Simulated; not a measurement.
# Pulling apart: apex to apex contact, between Pd (111) faces with pyramids, part 7 of 7

When does the contact break, and what does it conduct before?

The experiment to be reproduced. The histogram of clean palladium break junctions peaks at about 1.8 G0 for a one-atom contact (Csonka et al., Phys. Rev. Lett. (2004), arXiv:cond-mat/0404538).

DFT PBE, plane waves, PAW; relaxation of a junction, electrodes held but for their tips (the session's first sound run).

So far, conductance of the junction (G₀): step 3 (the open system, displacement 0 Å) 2.15; step 9 (displacement 0.9 Å) 0.724; step 11 (displacement 1.2 Å) 0.338; step 13 (displacement 1.5 Å) 0.165; step 15 (displacement 1.9 Å) 0.0654.

### 16. Relaxing the junction, displacement 2.4 Å

This step: DFT PBE, plane waves, PAW; relaxation of a junction, electrodes held but for their tips.

The electrodes are moved to a displacement of 2.4 Å, starting from the last relaxed geometry, with the added length put in thirds behind each tip atom and into one gap between the tips; the free atoms then relax.

The cell differs from the one that the last finished run ended in (c 24.562 → 25.062 Å).

Contents of input.yaml:

```yaml
crystal:
  lattice:
    - [8.3580021536, 0.0, 0.0]
    - [4.1790010768, 7.2382421899, 0.0]
    - [0.0, 0.0, 25.0617747831]
  atoms:
    - { symbol: Pd, position: [0.722222222, 0.722222222, 0.0] }
    - { symbol: Pd, position: [0.722222222, 0.055555556, 0.0] }
    - { symbol: Pd, position: [0.722222222, 0.388888889, 0.0] }
    - { symbol: Pd, position: [0.055555556, 0.722222222, 0.0] }
    - { symbol: Pd, position: [0.055555556, 0.055555556, 0.0] }
    - { symbol: Pd, position: [0.055555556, 0.388888889, 0.0] }
    - { symbol: Pd, position: [0.388888889, 0.722222222, 0.0] }
    - { symbol: Pd, position: [0.388888889, 0.055555556, 0.0] }
    - { symbol: Pd, position: [0.388888889, 0.388888889, 0.0] }
    - { symbol: Pd, position: [0.833333333, 0.833333333, 0.09076612] }
    - { symbol: Pd, position: [0.833333333, 0.166666667, 0.09076612] }
    - { symbol: Pd, position: [0.833333333, 0.5, 0.09076612] }
    - { symbol: Pd, position: [0.166666667, 0.833333333, 0.09076612] }
    - { symbol: Pd, position: [0.166666667, 0.166666667, 0.09076612] }
    - { symbol: Pd, position: [0.166666667, 0.5, 0.09076612] }
    - { symbol: Pd, position: [0.5, 0.833333333, 0.09076612] }
    - { symbol: Pd, position: [0.5, 0.166666667, 0.09076612] }
    - { symbol: Pd, position: [0.5, 0.5, 0.09076612] }
    - { symbol: Pd, position: [0.944444444, 0.944444444, 0.18153224] }
    - { symbol: Pd, position: [0.944444444, 0.277777778, 0.18153224] }
    - { symbol: Pd, position: [0.944444444, 0.611111111, 0.18153224] }
    - { symbol: Pd, position: [0.277777778, 0.944444444, 0.18153224] }
    - { symbol: Pd, position: [0.277777778, 0.277777778, 0.18153224] }
    - { symbol: Pd, position: [0.277777778, 0.611111111, 0.18153224] }
    - { symbol: Pd, position: [0.611111111, 0.944444444, 0.18153224] }
    - { symbol: Pd, position: [0.611111111, 0.277777778, 0.18153224] }
    - { symbol: Pd, position: [0.611111111, 0.611111111, 0.18153224] }
    - { symbol: Pd, position: [0.388058102, 0.388058102, 0.267026654] }
    - { symbol: Pd, position: [0.723883795, 0.388058102, 0.267026654] }
    - { symbol: Pd, position: [0.388058102, 0.723883795, 0.267026654] }
    - { symbol: Pd, position: [0.5, 0.5, 0.354674756] }
    - { symbol: Pd, position: [0.5, 0.5, 0.554559124] }
    - { symbol: Pd, position: [0.611941898, 0.611941898, 0.642207226] }
    - { symbol: Pd, position: [0.276116205, 0.611941898, 0.642207226] }
    - { symbol: Pd, position: [0.611941898, 0.276116205, 0.642207226] }
    - { symbol: Pd, position: [0.388888889, 0.388888889, 0.72770164] }
    - { symbol: Pd, position: [0.388888889, 0.722222222, 0.72770164] }
    - { symbol: Pd, position: [0.388888889, 0.055555556, 0.72770164] }
    - { symbol: Pd, position: [0.722222222, 0.388888889, 0.72770164] }
    - { symbol: Pd, position: [0.722222222, 0.722222222, 0.72770164] }
    - { symbol: Pd, position: [0.722222222, 0.055555556, 0.72770164] }
    - { symbol: Pd, position: [0.055555556, 0.388888889, 0.72770164] }
    - { symbol: Pd, position: [0.055555556, 0.722222222, 0.72770164] }
    - { symbol: Pd, position: [0.055555556, 0.055555556, 0.72770164] }
    - { symbol: Pd, position: [0.5, 0.5, 0.81846776] }
    - { symbol: Pd, position: [0.5, 0.833333333, 0.81846776] }
    - { symbol: Pd, position: [0.5, 0.166666667, 0.81846776] }
    - { symbol: Pd, position: [0.833333333, 0.5, 0.81846776] }
    - { symbol: Pd, position: [0.833333333, 0.833333333, 0.81846776] }
    - { symbol: Pd, position: [0.833333333, 0.166666667, 0.81846776] }
    - { symbol: Pd, position: [0.166666667, 0.5, 0.81846776] }
    - { symbol: Pd, position: [0.166666667, 0.833333333, 0.81846776] }
    - { symbol: Pd, position: [0.166666667, 0.166666667, 0.81846776] }
    - { symbol: Pd, position: [0.611111111, 0.611111111, 0.90923388] }
    - { symbol: Pd, position: [0.611111111, 0.944444444, 0.90923388] }
    - { symbol: Pd, position: [0.611111111, 0.277777778, 0.90923388] }
    - { symbol: Pd, position: [0.944444444, 0.611111111, 0.90923388] }
    - { symbol: Pd, position: [0.944444444, 0.944444444, 0.90923388] }
    - { symbol: Pd, position: [0.944444444, 0.277777778, 0.90923388] }
    - { symbol: Pd, position: [0.277777778, 0.611111111, 0.90923388] }
    - { symbol: Pd, position: [0.277777778, 0.944444444, 0.90923388] }
    - { symbol: Pd, position: [0.277777778, 0.277777778, 0.90923388] }
kpoints:
  mp_grid: { grid: [2, 2, 1] }
scf:
  occupations: { method: fermi_dirac, width: 0.1 }
hamiltonian:
  xc: pbe
relax:
  constraints:
    - { sites: [0, 1, 2, 3, 4, 5, 6, 7, 8, 9, 10, 11, 12, 13, 14, 15, 16, 17, 18, 19, 20, 21, 22, 23, 24, 25, 26, 35, 36, 37, 38, 39, 40, 41, 42, 43, 44, 45, 46, 47, 48, 49, 50, 51, 52, 53, 54, 55, 56, 57, 58, 59, 60, 61] }
  f_tol: 0.05
  max_steps: 45
```

Launch:

```bash
dft run input.yaml --threads 16 --pin off --max-ram 61440MiB --backend cuda --events-out ev --progress --plain --runs-dir out --max-vram 78GiB
```

Numbers of over 12 decimals in the logs are rounded to 6 here.

What it wrote:

```text
[...]
Crystal: 62 atoms, lattice volume = 1516.168 Å³
Basis set: ecut = 420 eV, 29519 PW (Γ), exchange–correlation on 120×120×360 points (8 copies of the dense FFT grid, shifted against one another)
Bands: 670, of which v1, the nominal top of the filled ones, is band 558 counted from 1 (557 counted from 0)
Symmetry: 12 space group operations
[...]
k-points: 2 of 4
[...]
- { symbol: Pd, position: [0.722222, 0.388889, 0.0] }
    - { symbol: Pd, position: [0.055556, 0.722222, 0.0] }
    - { symbol: Pd, position: [0.055556, 0.055556, 0.0] }
    - { symbol: Pd, position: [0.055556, 0.388889, 0.0] }
    - { symbol: Pd, position: [0.388889, 0.722222, 0.0] }
    - { symbol: Pd, position: [0.388889, 0.055556, 0.0] }
[...]
- { symbol: Pd, position: [0.944444, 0.277778, 0.909234] }
    - { symbol: Pd, position: [0.277778, 0.611111, 0.909234] }
    - { symbol: Pd, position: [0.277778, 0.944444, 0.909234] }
    - { symbol: Pd, position: [0.277777778, 0.277778, 0.909234] }
[key lines of the parts left out:]
SCF converged after 4 iterations
```

It took 3.6 s on 1 × NVIDIA GB200 with 16 threads of Arm Neoverse V2, shared host; peak memory 1.6 GiB.

The largest force component on a free atom ends at 0.023 eV/Å, under the limit of 0.05. The apex atoms end 5.34 Å apart.

### 17. Comparing the runs

Times are for 1 × NVIDIA GB200 with 16 threads of Arm Neoverse V2, shared host. Results by setting:

```csv
no.,displacement (Å),energy at zero smearing less the lowest (eV),time,memory (GiB)
1,0,0,3.5 s,1.6
2,0.3,0.2901,3.1 s,1.5
3,0.6,0.5461,5.3 s,1.6
4,0.9,0.6780,4.5 s,1.5
5,1.2,0.7427,3.8 s,1.5
6,1.5,0.7761,5.8 s,1.6
7,1.9,0.7966,3.5 s,1.6
8,2.4,0.8094,3.6 s,1.6
```

### 18. Transmission, displacement 2.4 Å

This step: DFT PBE, plane waves, PAW; transmission of a junction between electrodes.

The transmission is computed for this geometry in the same way.

Contents of input.yaml:

```yaml
crystal:
  lattice:
    - [8.3580021536, 0.0, 0.0]
    - [4.1790010768, 7.2382421899, 0.0]
    - [0.0, 0.0, 25.0617747831]
  atoms:
    - { symbol: Pd, position: [0.722222222, 0.722222222, 0.0] }
    - { symbol: Pd, position: [0.722222222, 0.055555556, 0.0] }
    - { symbol: Pd, position: [0.722222222, 0.388888889, 0.0] }
    - { symbol: Pd, position: [0.055555556, 0.722222222, 0.0] }
    - { symbol: Pd, position: [0.0555555557, 0.0555555557, 0.0] }
    - { symbol: Pd, position: [0.0555555557, 0.3888888887, 0.0] }
    - { symbol: Pd, position: [0.388888889, 0.722222222, 0.0] }
    - { symbol: Pd, position: [0.3888888887, 0.0555555557, 0.0] }
    - { symbol: Pd, position: [0.388888889, 0.388888889, 0.0] }
    - { symbol: Pd, position: [0.8333333333, 0.8333333333, 0.09076612] }
    - { symbol: Pd, position: [0.833333333, 0.166666667, 0.09076612] }
    - { symbol: Pd, position: [0.833333333, 0.5, 0.09076612] }
    - { symbol: Pd, position: [0.166666667, 0.833333333, 0.09076612] }
    - { symbol: Pd, position: [0.1666666667, 0.1666666667, 0.09076612] }
    - { symbol: Pd, position: [0.166666667, 0.5, 0.09076612] }
    - { symbol: Pd, position: [0.5, 0.833333333, 0.09076612] }
    - { symbol: Pd, position: [0.5, 0.166666667, 0.09076612] }
    - { symbol: Pd, position: [0.5, 0.5, 0.09076612] }
    - { symbol: Pd, position: [0.9444444443, 0.9444444443, 0.18153224] }
    - { symbol: Pd, position: [0.944444444, 0.277777778, 0.18153224] }
    - { symbol: Pd, position: [0.9444444443, 0.6111111113, 0.18153224] }
    - { symbol: Pd, position: [0.277777778, 0.944444444, 0.18153224] }
    - { symbol: Pd, position: [0.277777778, 0.277777778, 0.18153224] }
    - { symbol: Pd, position: [0.277777778, 0.611111111, 0.18153224] }
    - { symbol: Pd, position: [0.6111111113, 0.9444444443, 0.18153224] }
    - { symbol: Pd, position: [0.611111111, 0.277777778, 0.18153224] }
    - { symbol: Pd, position: [0.611111111, 0.611111111, 0.18153224] }
    - { symbol: Pd, position: [0.3880411525, 0.3880411525, 0.2669808894] }
    - { symbol: Pd, position: [0.723917695, 0.3880411525, 0.2669808894] }
    - { symbol: Pd, position: [0.3880411525, 0.723917695, 0.2669808894] }
    - { symbol: Pd, position: [0.5, 0.5, 0.3479970892] }
    - { symbol: Pd, position: [0.5, 0.5, 0.5612367908] }
    - { symbol: Pd, position: [0.6119588475, 0.6119588475, 0.6422529906] }
    - { symbol: Pd, position: [0.276082305, 0.6119588475, 0.6422529906] }
    - { symbol: Pd, position: [0.6119588475, 0.276082305, 0.6422529906] }
    - { symbol: Pd, position: [0.388888889, 0.388888889, 0.72770164] }
    - { symbol: Pd, position: [0.388888889, 0.722222222, 0.72770164] }
    - { symbol: Pd, position: [0.3888888887, 0.0555555557, 0.72770164] }
    - { symbol: Pd, position: [0.722222222, 0.388888889, 0.72770164] }
    - { symbol: Pd, position: [0.722222222, 0.722222222, 0.72770164] }
    - { symbol: Pd, position: [0.722222222, 0.055555556, 0.72770164] }
    - { symbol: Pd, position: [0.0555555557, 0.3888888887, 0.72770164] }
    - { symbol: Pd, position: [0.055555556, 0.722222222, 0.72770164] }
    - { symbol: Pd, position: [0.0555555557, 0.0555555557, 0.72770164] }
    - { symbol: Pd, position: [0.5, 0.5, 0.81846776] }
    - { symbol: Pd, position: [0.5, 0.833333333, 0.81846776] }
    - { symbol: Pd, position: [0.5, 0.166666667, 0.81846776] }
    - { symbol: Pd, position: [0.833333333, 0.5, 0.81846776] }
    - { symbol: Pd, position: [0.8333333333, 0.8333333333, 0.81846776] }
    - { symbol: Pd, position: [0.833333333, 0.166666667, 0.81846776] }
    - { symbol: Pd, position: [0.166666667, 0.5, 0.81846776] }
    - { symbol: Pd, position: [0.166666667, 0.833333333, 0.81846776] }
    - { symbol: Pd, position: [0.1666666667, 0.1666666667, 0.81846776] }
    - { symbol: Pd, position: [0.611111111, 0.611111111, 0.90923388] }
    - { symbol: Pd, position: [0.6111111113, 0.9444444443, 0.90923388] }
    - { symbol: Pd, position: [0.611111111, 0.277777778, 0.90923388] }
    - { symbol: Pd, position: [0.9444444443, 0.6111111113, 0.90923388] }
    - { symbol: Pd, position: [0.9444444443, 0.9444444443, 0.90923388] }
    - { symbol: Pd, position: [0.944444444, 0.277777778, 0.90923388] }
    - { symbol: Pd, position: [0.277777778, 0.611111111, 0.90923388] }
    - { symbol: Pd, position: [0.277777778, 0.944444444, 0.90923388] }
    - { symbol: Pd, position: [0.277777778, 0.277777778, 0.90923388] }
kpoints:
  mp_grid: { grid: [4, 4, 1] }
scf:
  occupations: { method: fermi_dirac, width: 0.1 }
hamiltonian:
  xc: pbe
output:
  transmission:
    leads: [[53, 0]]
    e_range: [-0.42, 0.42]
    de: 0.035
    kmesh: [4, 4]
  write_potential: true
  write_density: true
  volumetric_format: npy
```

What it wrote:

```text
[...]
Crystal: 62 atoms, lattice volume = 1516.168 Å³
Basis set: ecut = 420 eV, 29519 PW (Γ)
Bands: 670, of which v1, the nominal top of the filled ones, is band 558 counted from 1 (557 counted from 0)
Symmetry: 12 space group operations
[...]
k-points: 4 of 16
[...]
transmission: 160 of 160 steps passed
[...]
SCF converged after 13 iterations
[...]
--- Transmission ---
  basis      : 517 plane waves across, 40 finite elements along
  points     : 4, standing for a mesh of 4 x 4
  on the GPU : 4 of these points
[...]
filled         : 45.2 meV over the level at which it is neutral
    channels       : 1.056250e1 a spin
[...]
junction   : crystal 0 to crystal 0, -0.44 to 22.35 Å
    transmission   : 2.262496e-2 a spin
[...]
resistance     : 3.5853e-1 Ω µm² beyond half of each lead's own
```

It took 98 s on 1 × NVIDIA GB200 with 16 threads; peak memory 6.6 GiB.

The conductance is 0.0217 G₀. The conductance is 0.33 times that of the last run that gave one. The lead's Hamiltonian steps by 59.0 meV, which the program calls too much for a lead. The largest term of the program's error estimate is 220 %, from band edges of the leads and from resonances.

### 19. Comparing the runs

Times are for 1 × NVIDIA GB200 with 16 threads of Arm Neoverse V2, shared host. The runs compared:

```csv
no.,displacement (Å),conductance at 300 K (G₀),time,memory (GiB)
1,0,2.151,4.8 min,10
2,0.3,2.038,99 s,6.6
3,0.6,1.510,1.8 min,6.1
4,0.9,0.7242,1.7 min,6.5
5,1.2,0.3377,1.7 min,6.5
6,1.5,0.1648,1.7 min,6.3
7,1.9,0.06542,97 s,6.5
8,2.4,0.02174,98 s,6.6
```

The runs together. Transmission against energy, zero at the Fermi level:

```csv
energy (eV),0,0.3,0.9,1.2,1.9,2.4
-0.420,2.07,1.61,0.212,0.101,0.0194,0.00625
-0.385,2.31,1.72,0.241,0.116,0.0222,0.00715
-0.350,2.62,1.93,0.279,0.134,0.0258,0.00830
-0.315,2.62,2.35,0.338,0.160,0.0300,0.00949
-0.280,2.58,2.42,0.455,0.211,0.0382,0.0118
-0.245,2.56,2.35,0.479,0.213,0.0367,0.0114
-0.210,2.44,2.38,0.626,0.286,0.0510,0.0160
-0.175,2.54,2.52,0.554,0.238,0.0410,0.0128
-0.140,2.46,2.39,0.599,0.256,0.0413,0.0126
-0.070,2.30,2.34,0.772,0.314,0.0506,0.0159
-0.035,2.03,2.03,0.837,0.342,0.0554,0.0174
0.000,2.17,2.12,0.745,0.354,0.0684,0.0226
0.035,2.17,1.97,0.602,0.325,0.0723,0.0249
0.070,2.12,1.61,0.593,0.332,0.0769,0.0269
0.140,1.56,1.15,0.583,0.355,0.0895,0.0320
0.175,1.16,1.02,0.550,0.346,0.0921,0.0337
0.210,1.08,0.977,0.544,0.345,0.0938,0.0346
0.245,1.01,0.956,0.538,0.344,0.0947,0.0352
0.280,0.994,0.939,0.536,0.345,0.0967,0.0363
0.350,0.977,0.921,0.525,0.339,0.0969,0.0369
0.385,0.968,0.912,0.517,0.335,0.0962,0.0368
0.420,0.961,0.904,0.508,0.328,0.0948,0.0365
```

### 20. Summary of results

| Item | Value |
| --- | --- |
| conductance at 0 Å | 2.15 G₀ |
| conductance at 0.3 Å | 2.04 G₀ |
| conductance at 0.6 Å | 1.51 G₀ |
| conductance at 0.9 Å | 0.724 G₀ |
| conductance at 1.2 Å | 0.338 G₀ |
| conductance at 1.5 Å | 0.165 G₀ |
| conductance at 1.9 Å | 0.0654 G₀ |
| conductance at 2.4 Å | 0.0217 G₀ |
| largest mean force between two steps, from the relaxed energies | 1.55 nN |
| conductance of the contact, histogram peak, measured | 1.8 G₀ (Csonka et al., Phys. Rev. Lett. (2004), arXiv:cond-mat/0404538) |

What this shows: The computed conductance ahead of the peak force of 2.2 G₀ stands against 1.8 G₀ measured, 1.2 times the nearest measured value. One ideal geometry is set against a histogram over many junctions. Along the trace the conductance goes from 2.15 G₀ to 0.0217 G₀. The mean force, from the relaxations' energies at zero smearing, peaks at 1.55 nN between 0 and 0.3 Å and falls to 0.04 nN by the last step, so the contact gives way after its peak and the current then tunnels. Over the last step the conductance falls by a factor 3.0 while the apex atoms part by 0.50 Å, or 2.2 per Å; vacuum tunnelling through a barrier of 4 to 5 eV gives about 2 per Å. From the first step to the last, the distance that grows most is that between the two tip atoms, from 2.62 to 5.34 Å. The largest force falls in the first interval, so the trace may begin past the contact's plateau. Only 8 atoms are free, and every relaxation keeps 12 symmetry operations or more, which bars some slips and sideways moves. On the relaxations' thin mesh such forces are good to some tenths of a nN. Each step is relaxed from the one before without thermal motion; a real trace also samples thermal rearrangements. Transport is coherent and elastic here: the atoms are frozen, so scattering by vibrations plays no part. The free region is short: held atoms still bear up to 0.5 eV/Å after a relaxation. In 8 runs the program finds the step of the lead's Hamiltonian too large, so longer leads may change the transmission. One term of the program's error estimate for a conductance, of a junction or of the perfect wire, reaches 220 % in this session. A junction with open d shells ran without spin, and none was tried there; atoms at the junction may want a moment.

[Logs are printed without paths, hosts, clocks, repeated set-up lines and the standing remarks that a program may print on its own settings, such as how far it seeks lower states.]

[Hosts, paths, dates, database ids (printed as entryN), source tags and the programs' standing remarks are cut or masked in the printed files.]
